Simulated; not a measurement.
# ThSO (P4/nmm): G0W0 on DFT+U starts

How do the start's gap and the G0W0 gap of ThSO (P4/nmm) follow the U on Th f?

Program: an electronic-structure code. Level of theory: G0W0 on a series of starts, plane waves, PAW. Results are calculated unless marked as measured.

### Step 1. Set-up

The structure is tetragonal, space group P4/nmm (No. 129). The conventional cell has a = 3.963 Å, b = 3.963 Å, c = 6.746 Å, α = 90.00°, β = 90.00°, γ = 90.00°. Nearest to Th lie 4 O at 2.40 Å and 6 S at 2.99 to 3.73 Å. Nearest to S lie 6 Th at 2.99 to 3.73 Å. O has 4 Th at 2.40 Å nearest. Farther neighbours and most contacts between anions are not listed.

Structure file:

```cif
data_structure
_symmetry_space_group_name_H-M 'P4/nmm:1'
_symmetry_Int_Tables_number 129
_cell_length_a 3.9630
_cell_length_b 3.9630
_cell_length_c 6.7460
_cell_angle_alpha 90.000
_cell_angle_beta 90.000
_cell_angle_gamma 90.000
_cell_volume 105.95
loop_
_atom_site_label
_atom_site_type_symbol
_atom_site_symmetry_multiplicity
_atom_site_Wyckoff_symbol
_atom_site_fract_x
_atom_site_fract_y
_atom_site_fract_z
_atom_site_occupancy
Th1 Th 2 c 0.00000 0.50000 0.20000 1
S1 S 2 c 0.00000 0.50000 0.64700 1
O1 O 2 a 0.00000 0.00000 0.00000 1
```

The cell and positions come from the Crystallography Open Database and are kept as given unless a step says otherwise. Spin-orbit coupling is left out unless a step names it. The default PAW set here is soft_2. Its files were made with PBE.

### Step 2. Start LDA

Now the one-shot GW correction: screening in the RPA, then the self-energy of the levels asked for.

This step: G0W0 on LDA, plane waves, PAW.

Contents of input.yaml:

```yaml
crystal:
  lattice:
    - [3.963, 0.0, 0.0]
    - [0.0, 3.963, 0.0]
    - [0.0, 0.0, 6.746]
  atoms:
    - { symbol: Th, position: [0.0, 0.5, 0.2] }
    - { symbol: Th, position: [0.5, 0.0, 0.8] }
    - { symbol: S, position: [0.0, 0.5, 0.647] }
    - { symbol: S, position: [0.5, 0.0, 0.353] }
    - { symbol: O, position: [0.0, 0.0, 0.0] }
    - { symbol: O, position: [0.5, 0.5, 0.0] }
kpoints:
  mp_grid: { grid: [4, 4, 2] }
hamiltonian:
  xc: lda
scf:
  occupations: { method: fixed }
gw:
  n_empty_bands: 441
  ecut_chi: 150
  qp_bands: [v2, c2]
  qp_kpoints: band_edges
  screening: { model: contour_deformation }
```

On the command line:

```console
> dft run input.yaml --threads 3 --pin off --max-ram 64512MiB --backend cuda --events-out ev --progress --plain --runs-dir out --devices 1 --max-vram 24GiB  # rebuilt from the run's record
```

Numbers of over 12 decimals in the logs are rounded to 6 here.

Output:

```text
GPUs: using 1 of 1 available (devices: 1).
Engine: dft, x86_64-unknown-linux-gnu
Pseudopotentials: kind: paw
Pseudopotential: Th, paw, valence charge 12, recommended cutoff 420 eV (normal), Th.paw
Pseudopotential: S, paw, valence charge 6, recommended cutoff 420 eV (normal), S.paw
Pseudopotential: O, paw, valence charge 6, recommended cutoff 420 eV (normal), O.paw
Functional definition: SPW92
  exchange = slater_x
  correlation = pw_c
device memory: the entry about to start is reckoned to put 0.9 GiB on a device that reports 55.7 GiB free (of which the cap on the GPU budget leaves the run 24.0 GiB)
GPU FFT provider: cuFFT
GPU libraries: cuBLAS 13.8.2, cuFFT 12.4.0, cuSOLVER 12.3.4
Crystal: 6 atoms, lattice volume = 105.948 Å³
Basis set: ecut = 420 eV, 2079 PW (Γ)
Bands: 30, of which v1, the nominal top of the filled ones, is band 24 counted from 1 (23 counted from 0)
Symmetry: 16 space group operations
Space group: P4/nmm (ITA 129), of the structure as read, at distance tolerance 4.7e-5 Å
k-points: 12 of 32
Non-local potential: Th, projectors of the file, l = 0: 3, l = 1: 2, l = 2: 2, l = 3: 3
Non-local potential: S, projectors of the file, l = 0: 2, l = 1: 2, l = 2: 2
Non-local potential: O, projectors of the file, l = 0: 2, l = 1: 2, l = 2: 1
PAW form: soft (Blöchl's): semilocal exchange-correlation on the pseudo side does not see the compensation charge
PAW frozen core: Th, regenerated for the run's functional, and the local potential with it (the file was generated under x = pbe(κ = 0.804, μ = 0.219515), c = pbe(β = 0.066725))
PAW frozen core: S, regenerated for the run's functional, and the local potential with it (the file was generated under x = pbe(κ = 0.804, μ = 0.219515), c = pbe(β = 0.066725))
PAW frozen core: O, regenerated for the run's functional, and the local potential with it (the file was generated under x = pbe(κ = 0.804, μ = 0.219515), c = pbe(β = 0.066725))
PAW one-centre angular grid: Th, 590 points (default); XC on 64 Gauss nodes
PAW one-centre angular grid: S, 110 points (default); XC on 64 Gauss nodes
PAW one-centre angular grid: O, 110 points (default); XC on 64 Gauss nodes
Initial density: superposition of atomic densities (neutral atoms: chi_scale 0, normalization atom), corrected by the library's trained network
Initial wavefunctions: pseudopotential atomic-orbital guess
GPU buffer pool allocated for 34992 grid points (all kernels)
GPU transforms: local potential and band sums: pruned to the plane-wave sphere, on 27×27×45
Functional: x = slater, c = lda
SCF iter   1: F=—  HF=-28608.148842 eV  |F-HF|=—  |Δ(HF+E_count)|=         —  Δρ=1.10e-2  dr2=1.17e-1  ethr=1.77e-3  ⟨swp⟩=4.3  Hψ=1445  notcnv=0  defer=30
preconditioner: auto → Resta (q_TF=auto, 2.391 Å⁻¹)  ε∞=5.2  [insulator: Δε(μ)=0.733 eV  Ē_g=11.682 eV  n_scr=20 (ndim 8)  ℏωp=23.9 eV  f_vac=0.000  ε∞_Penn≈5.2]
SCF iter   2: F=—  HF=-28608.127819 eV  |F-HF|=—  |Δ(HF+E_count)|=   2.10e-2  Δρ=4.60e-3  dr2=1.46e-2  ethr=2.44e-4  ⟨swp⟩=2.9  Hψ=736  notcnv=0  defer=46
SCF iter   3: F=—  HF=-28608.125865 eV  |F-HF|=—  |Δ(HF+E_count)|=   1.95e-3  Δρ=2.18e-3  dr2=2.71e-3  ethr=3.03e-5  ⟨swp⟩=2.1  Hψ=579  notcnv=0  defer=47
SCF iter   4: F=—  HF=-28608.125776 eV  |F-HF|=—  |Δ(HF+E_count)|=   8.92e-5  Δρ=7.85e-4  dr2=4.88e-4  ethr=5.64e-6  ⟨swp⟩=1.9  Hψ=456  notcnv=0  defer=48
SCF iter   5: F=—  HF=-28608.125740 eV  |F-HF|=—  |Δ(HF+E_count)|=   3.57e-5  Δρ=1.28e-4  dr2=1.45e-5  ethr=1.02e-6  ⟨swp⟩=2.2  Hψ=456  notcnv=0  defer=41
SCF iter   6: F=—  HF=-28608.125740 eV  |F-HF|=—  |Δ(HF+E_count)|=   3.04e-7  Δρ=1.46e-5  dr2=2.88e-7  ethr=3.02e-8  ⟨swp⟩=2.4  Hψ=529  notcnv=0  defer=33
SCF iter   7: F=-28608.125740 eV  HF=-28608.125740 eV  |F-HF|=2.63e-9  |Δ(HF+E_count)|=   1.23e-8  Δρ=2.35e-6  dr2=8.42e-9  ethr=2.08e-10  ⟨swp⟩=9.4  Hψ=1431  notcnv=0
SCF 1 converged in 7 iterations: F = -28608.125740 eV  dr2 = 8.42e-9
[...]
E_local      = -1763.901543  (includes V_loc(G=0)·N_el)
  E_nonlocal   = 479.896755
  E_hartree    = 607.845872
  E_xc         = -1115.484626
  E_vxc        = -726.420449  (∫ρ·V_xc dr)
  E_paw        = -24811.430160  (= ΣΔE_a)
  E_vpaw       = -181.936486  (= ΣTr[D̂ρ^β])
  E_aug_tail   = 0.004971  (compensation charges beyond the density's cutoff)
  E_ewald      = -3027.134862
  E_core_change = 0.981996  (= ΣΔE_core)
  E_smearing   = -0.000000  (= −TS)
  E_closure    = 0.000000  (closes the sum)
  Σ components = -28608.125740   (vs F -28608.125740, Δ=0.00e0)
--- Band table (eV; the first three rows and the last of 12) ---
  k-point 0: bands = [... 20 lower, 10.2701, 12.0279, 12.0279, 12.2060, 13.0370, 14.4437, 15.0766, 15.2849, ... 2 higher]
  k-point 1: bands = [... 20 lower, 10.9200, 10.9200, 11.4356, 11.4356, 13.7199, 13.7746, 15.1221, 15.3400, ... 2 higher]
  k-point 2: bands = [... 20 lower, 10.0725, 10.5299, 11.1406, 11.5991, 14.1513, 14.8089, 15.3036, 15.3954, ... 2 higher]
  k-point 11: bands = [... 20 lower, 11.0112, 11.0112, 11.0784, 11.0784, 15.1252, 15.1252, 15.1773, 15.1773, ... 2 higher]
--- G₀W₀: contour deformation, 7 samples at zero and on the imaginary axis and 1 off it, 32 q-points, 441 empty bands' worth ---
  eigenvalues of the whole cell's RPA ε∞ on this k-mesh (on a slab, of 1 + 4πα/V) = 6.9435, 7.6511, 7.6511; static W/v taken at q = 0 is 0.135609
  bands read: the sum over 465 bands ends inside a degenerate multiplet in 6 slots, whose members it reads at an even weight; the widest, k=4: bands 465 to 466 (counted from 1) at 1/2 each
  gw.qp_kpoints: band_edges: 6 of 12 stored k-points solved, in 2 passes; an edge of the gap read off the rows below is read off those points alone
    valence top: of the k-points left out ik 6 came nearest to being solved in a further pass, in band 24 (counted from 1, as in the quasiparticle table): it holds the edge there only if its correction is more favourable than any solved in that band by at least 0.657 eV; those differ by 0.165 eV
    conduction bottom: of the k-points left out ik 6 came nearest to being solved in a further pass, in band 25 (counted from 1, as in the quasiparticle table): it holds the edge there only if its correction is more favourable than any solved in that band by at least 1.636 eV; those differ by 1.423 eV
  `?` marks the rows in doubt; gw_qp.tsv's column doubts and the gw_qp event give each row's grounds
    ik  band        ε_KS         Σx   Σc(E_QP)       V_xc       Z   E_QP_lin       E_QP  E_QP is
     0    23     12.0279   -19.8315     2.0432   -17.3534  0.7688    11.5910    11.5931  root
     0    24     12.2060   -19.8718     2.2057   -17.1782  0.7671    11.7155    11.7182  root
     0    25     13.0370    -8.5007    -4.6982   -14.0196  0.7975    13.8656    13.8578  root
     0    26     14.4437   -12.5006    -6.2295   -20.3925  0.7630    16.1631    16.1061  root
     1    23     11.4356   -18.3675     1.6626   -16.2948  0.7687    11.0235    11.0255  root
     1    24     11.4356   -18.3675     1.6626   -16.2948  0.7687    11.0235    11.0255  root
     1    25     13.7199   -10.8795    -5.2983   -17.4931  0.7802    15.0607    15.0351  root
     1    26     13.7746    -9.4222    -5.2492   -15.6849  0.7872    14.8026    14.7881  root
     2    23     11.1406   -19.2027     2.1480   -16.6259  0.7634    10.7095    10.7118  root
     2    24     11.5991   -19.0900     2.0738   -16.5689  0.7648    11.1493    11.1518  root
     2    25     14.1513   -11.0895    -5.6824   -18.1351  0.7752    15.5459    15.5144  root
     2    26     14.8089   -11.8188    -6.1664   -19.4935  0.7643    16.3642    16.3172  root
     3    23     11.2272   -19.8599     2.1600   -17.3837  0.7619    10.9099    10.9111  root
     3    24     11.7457   -19.8240     2.2133   -17.1771  0.7654    11.3099    11.3121  root
     3    25     14.4111   -11.0485    -5.6485   -18.0412  0.7747    15.7863    15.7553  root
     3    26     14.5342   -12.0923    -6.2386   -19.9240  0.7649    16.1789    16.1273  root
    10    23     10.9399   -18.1292     2.0641   -15.4900  0.7670    10.3602    10.3649  root
    10    24     10.9399   -18.1292     2.0641   -15.4900  0.7670    10.3602    10.3649  root
    10    25     14.9335   -14.6758    -7.5374   -24.4399  0.7474    17.2981    17.1603  root ?
    10    26     14.9335   -14.6758    -7.5374   -24.4399  0.7474    17.2981    17.1603  root ?
    11    23     11.0784   -20.5270     2.7032   -17.3524  0.7590    10.6040    10.6071  root
    11    24     11.0784   -20.5270     2.7032   -17.3524  0.7590    10.6040    10.6071  root
    11    25     15.1252   -15.1269    -7.6837   -25.0547  0.7422    17.5190    17.3693  root ?
    11    26     15.1252   -15.1269    -7.6837   -25.0547  0.7422    17.5190    17.3693  root ?
[key lines of the parts left out:]
SCF converged after 7 iterations
Free energy (F): -28608.125740 eV
Fermi energy:    12.206041 eV
```

The job ended after 10 s (1 × NVIDIA H100 80GB HBM3 (shared by 3 runs) with 3 threads of AMD EPYC 7R13 (Zen 3), shared host; peak memory 1.7 GiB).

This step gave:

* bands summed: 465
* RPA ε∞ on this mesh (eigenvalues): 6.944, 7.651, 7.651
* plane waves in the screening matrix: 433
* q-points in the mesh: 32
* G0W0 gap on the mesh: 2.140 eV
* k of the valence top: 0, 0, 0
* k of the conduction bottom: 0, 0, 0
* starting gap on the mesh: 0.8310 eV
* Z at the valence top: 0.7671
* Z at the conduction bottom: 0.7975
* least direct G0W0 gap on the computed points: 2.140 eV

The gap on the mesh goes from 0.83 eV to 2.14 eV, a correction of +1.31 eV. Between the two edge states, bare exchange in place of the xc potential would open the gap by 8.21 eV, and correlation takes back 6.90 eV.

### Step 3. Start LDA+U(Th-f,2)

A Hubbard term shifts the chosen shell in the start, and with it the screening and the orbitals.

This step: G0W0 on LDA+U, plane waves, PAW.

Edit input.yaml of step 2 so:

```diff
@@ -16,2 +16,3 @@
   xc: lda
+  hubbard: { sites: [{ species: Th, l: f, u_eff: 2.0 }] }
 scf:
```

Output:

```text
Th: projections on atomic orbitals take those of the free atom [Xe 4f14 5d10] 5f0 6s2 6p6 6d2 7s2, of charge +0.00 (hamiltonian.pseudopotentials.projection_atoms); the dataset's partial waves leave at most 9.8e-5 of an orbital's norm unspanned inside its sphere
S: projections on atomic orbitals take those of the free atom [Ne] 3s2 3p4, of charge +0.00 (hamiltonian.pseudopotentials.projection_atoms); the dataset's partial waves leave at most 1.6e-7 of an orbital's norm unspanned inside its sphere
O: projections on atomic orbitals take those of the free atom [He] 2s2 2p4, of charge +0.00 (hamiltonian.pseudopotentials.projection_atoms); the dataset's partial waves leave at most 1.9e-8 of an orbital's norm unspanned inside its sphere
GPUs: using 1 of 1 available (devices: 1).
[...]
GPU FFT provider: cuFFT
GPU libraries: cuBLAS 13.8.2, cuFFT 12.4.0, cuSOLVER 12.3.4
Crystal: 6 atoms, lattice volume = 105.948 Å³
Basis set: ecut = 420 eV, 2079 PW (Γ)
[...]
Occupation matrices written to <dir>
[...]
0    23     12.1312   -19.7990     2.0858   -17.2109  0.7726    11.6264    11.6289  root
     0    24     12.2839   -19.9073     2.2332   -17.1557  0.7708    11.7626    11.7655  root
     0    25     13.2205    -8.1797    -4.4710   -13.2250  0.8050    13.7978    13.7948  root
     0    26     14.8609   -12.0993    -5.8211   -19.1621  0.7733    16.1277    16.1026  root
     1    23     11.5889   -18.3623     1.7753   -16.0274  0.7731    11.0259    11.0293  root
     1    24     11.5889   -18.3623     1.7753   -16.0274  0.7731    11.0259    11.0293  root
     1    25     13.9550    -8.9522    -4.9383   -14.6217  0.7973    14.6924    14.6862  root
     1    26     14.0966   -10.5054    -4.9493   -16.3640  0.7884    15.0163    15.0060  root
[...]
11    23     11.1583   -20.5965     2.7382   -17.3427  0.7635    10.6392    10.6427  root
    11    24     11.1583   -20.5965     2.7382   -17.3427  0.7635    10.6392    10.6427  root
    11    25     15.7637   -14.7993    -7.2051   -23.7623  0.7554    17.5908    17.5216  root
    11    26     15.7637   -14.7993    -7.2051   -23.7623  0.7554    17.5908    17.5216  root
[key lines of the parts left out:]
SCF converged after 8 iterations
Free energy (F): -28606.897062 eV
Fermi energy:    12.283881 eV
```

Run time: 13 s. Hardware: 1 × NVIDIA H100 80GB HBM3 (shared by 3 runs) with 3 threads; peak memory 1.7 GiB.

Numbers from this step:

* bands summed: 465
* RPA ε∞ on this mesh (eigenvalues): 6.758, 7.347, 7.347
* plane waves in the screening matrix: 433
* q-points in the mesh: 32
* G0W0 gap on the mesh: 2.029 eV
* k of the valence top: 0, 0, 0
* k of the conduction bottom: 0, 0, 0
* starting gap on the mesh: 0.9366 eV
* Z at the valence top: 0.7708
* Z at the conduction bottom: 0.8050
* least direct G0W0 gap on the computed points: 2.029 eV

Against the run with 4×4×2 mesh, 441 empty bands, screening to 150 eV on LDA, the gap moves by −0.11 eV, while the start moved by +0.11 eV.

### Step 4. Start LDA+U(Th-f,8)

Edit input.yaml of step 3 so:

```diff
@@ -16,3 +16,3 @@
   xc: lda
-  hubbard: { sites: [{ species: Th, l: f, u_eff: 2.0 }] }
+  hubbard: { sites: [{ species: Th, l: f, u_eff: 8.0 }] }
 scf:
```

Output:

```text
[...]
GPUs: using 1 of 1 available (devices: 1).
[...]
GPU FFT provider: cuFFT
GPU libraries: cuBLAS 13.8.2, cuFFT 12.4.0, cuSOLVER 12.3.4
Crystal: 6 atoms, lattice volume = 105.948 Å³
Basis set: ecut = 420 eV, 2079 PW (Γ)
Bands: 30, of which v1, the nominal top of the filled ones, is band 24 counted from 1 (23 counted from 0)
[... 1 set-up line left out ...]
[...]
k-points: 12 of 32
[...]
1    26     15.0927    -9.4684    -4.0853   -13.5871  0.8006    15.1261    15.1261  root
[...]
11    23     11.3252   -20.7634     2.8267   -17.3669  0.7677    10.7516    10.7554  root
    11    24     11.3252   -20.7634     2.8267   -17.3669  0.7677    10.7516    10.7554  root
    11    25     17.3758   -11.0667    -5.4728   -16.9197  0.7898    17.7578    17.7560  root
    11    26     17.3758   -11.0667    -5.4728   -16.9197  0.7898    17.7578    17.7560  root
[key lines of the parts left out:]
SCF converged after 8 iterations
Free energy (F): -28604.268930 eV
Fermi energy:    12.434986 eV
```

Wall time 15 s (1 × NVIDIA H100 80GB HBM3 (shared by 3 runs) with 3 threads); peak memory 1.8 GiB; 22 s of CPU time.

Numbers from this step:

```yaml
bands_summed: 465
rpa_eps_infinity_on_this_mesh_eigenvalues: 6.733, 7.104, 7.104
plane_waves_in_the_screening_matrix: 433
g0w0_gap_on_the_mesh: 1.977 eV
k_of_the_valence_top: 0, 0, 0
k_of_the_conduction_bottom: 0, 0, 0
starting_gap_on_the_mesh: 1.183 eV
least_direct_g0w0_gap_on_the_computed_points: 1.977 eV
```

Against the run with 4×4×2 mesh, 441 empty bands, screening to 150 eV on LDA+U(Th-f,2), the gap moves by −0.05 eV, while the start moved by +0.25 eV.

### Step 5. Start LDA+U(Th-f,10)

Edit input.yaml of step 4 so:

```diff
@@ -16,3 +16,3 @@
   xc: lda
-  hubbard: { sites: [{ species: Th, l: f, u_eff: 8.0 }] }
+  hubbard: { sites: [{ species: Th, l: f, u_eff: 10.0 }] }
 scf:
```

Output:

```text
[...]
GPUs: using 1 of 1 available (devices: 1).
[...]
GPU FFT provider: cuFFT
GPU libraries: cuBLAS 13.8.2, cuFFT 12.4.0, cuSOLVER 12.3.4
Crystal: 6 atoms, lattice volume = 105.948 Å³
Basis set: ecut = 420 eV, 2079 PW (Γ)
Bands: 30, of which v1, the nominal top of the filled ones, is band 24 counted from 1 (23 counted from 0)
[... 1 set-up line left out ...]
[...]
k-points: 12 of 32
[...]
1    26     15.3311    -9.3104    -3.9198   -13.1705  0.8015    15.2715    15.2714  root
[...]
11    23     11.3602   -20.8032     2.8489   -17.3823  0.7677    10.7842    10.7882  root
    11    24     11.3602   -20.8032     2.8489   -17.3823  0.7677    10.7842    10.7882  root
    11    25     17.5852   -10.3434    -5.1853   -15.9319  0.7944    17.9904    17.9883  root
    11    26     17.5852   -10.3434    -5.1853   -15.9319  0.7944    17.9904    17.9883  root
[key lines of the parts left out:]
SCF converged after 8 iterations
Free energy (F): -28603.658512 eV
Fermi energy:    12.464114 eV
```

Elapsed: 13 s, on 1 × NVIDIA H100 80GB HBM3 (shared by 3 runs) with 3 threads; peak memory 1.7 GiB.

Numbers from this step:

| Item | Value |
| --- | --- |
| bands summed | 465 |
| RPA ε∞ on this mesh (eigenvalues) | 6.790, 7.125, 7.125 |
| plane waves in the screening matrix | 433 |
| G0W0 gap on the mesh | 2.019 eV |
| k of the valence top | 0, 0, 0 |
| k of the conduction bottom | 0, 0, 0 |
| starting gap on the mesh | 1.238 eV |
| least direct G0W0 gap on the computed points | 2.019 eV |

Against the run with 4×4×2 mesh, 441 empty bands, screening to 150 eV on LDA+U(Th-f,8), the gap moves by +0.04 eV, while the start moved by +0.06 eV.

### Step 6. The series

All with 4×4×2 mesh, 441 empty bands, screening to 150 eV. Times are wall times on 1 × NVIDIA H100 80GB HBM3 (shared by 3 runs) with 3 threads of AMD EPYC 7R13 (Zen 3), shared host, good to a factor of about two.

| U on Th f (eV) | starting gap (eV) | G0W0 gap (eV) | shift (eV) | mean RPA ε∞ | time |
| --- | --- | --- | --- | --- | --- |
| 0 | 0.83 | 2.14 | +1.31 | 7.42 | 10 s |
| 2 | 0.94 | 2.03 | +1.09 | 7.15 | 13 s |
| 8 | 1.18 | 1.98 | +0.79 | 6.98 | 15 s |
| 10 | 1.24 | 2.02 | +0.78 | 7.01 | 13 s |

### Step 7. What came out

| Property | Result |
| --- | --- |
| LDA | start 0.83 eV, G0W0 2.14 eV |
| LDA+U(Th-f,2) | start 0.94 eV, G0W0 2.03 eV |
| LDA+U(Th-f,8) | start 1.18 eV, G0W0 1.98 eV |
| LDA+U(Th-f,10) | start 1.24 eV, G0W0 2.02 eV |
| known limits | not at the basis limit; f levels unsure; no spin-orbit coupling; coarse k mesh |

From 0 to 10 eV the starting gap changes by +0.41 eV and the G0W0 gap by −0.12 eV, while the mean ε∞ goes from 7.42 to 7.01. The correction stays positive over the whole series, so no start here reproduces itself. Bands and cutoff are finite, so the gap is not at the basis limit. The miss can reach some tenths of an eV and take either sign; the mesh is an error of its own. The 4×4×2 mesh is coarse for this cell (its supercell is 13 Å along the shortest edge). The RPA ε∞ on it, from the LDA start, is 6.94 and 7.65; such meshes misread the long-range screening, most where the gap is narrow. The compound holds f electrons or empty f levels, where one-shot G0W0 is unsure. The many-body steps are scalar-relativistic: spin-orbit coupling is not in them.

[Paths, hosts, dates, memory and timing lines, banners, echoed tables and standing remarks are left out of the program output.]

[Logs are printed without paths, hosts, clocks, repeated set-up lines and the standing remarks that a program may print on its own settings, such as how far it seeks lower states.]

[Runs of the session that timed out or met a known fault of the program may be left out.]

[Cells called generated may have been cut or substituted from an entry of the Crystallography Open Database or the Materials Project.]

[Hosts, paths, dates, database ids (printed as entryN), source tags and the programs' standing remarks are cut or masked in the printed files.]
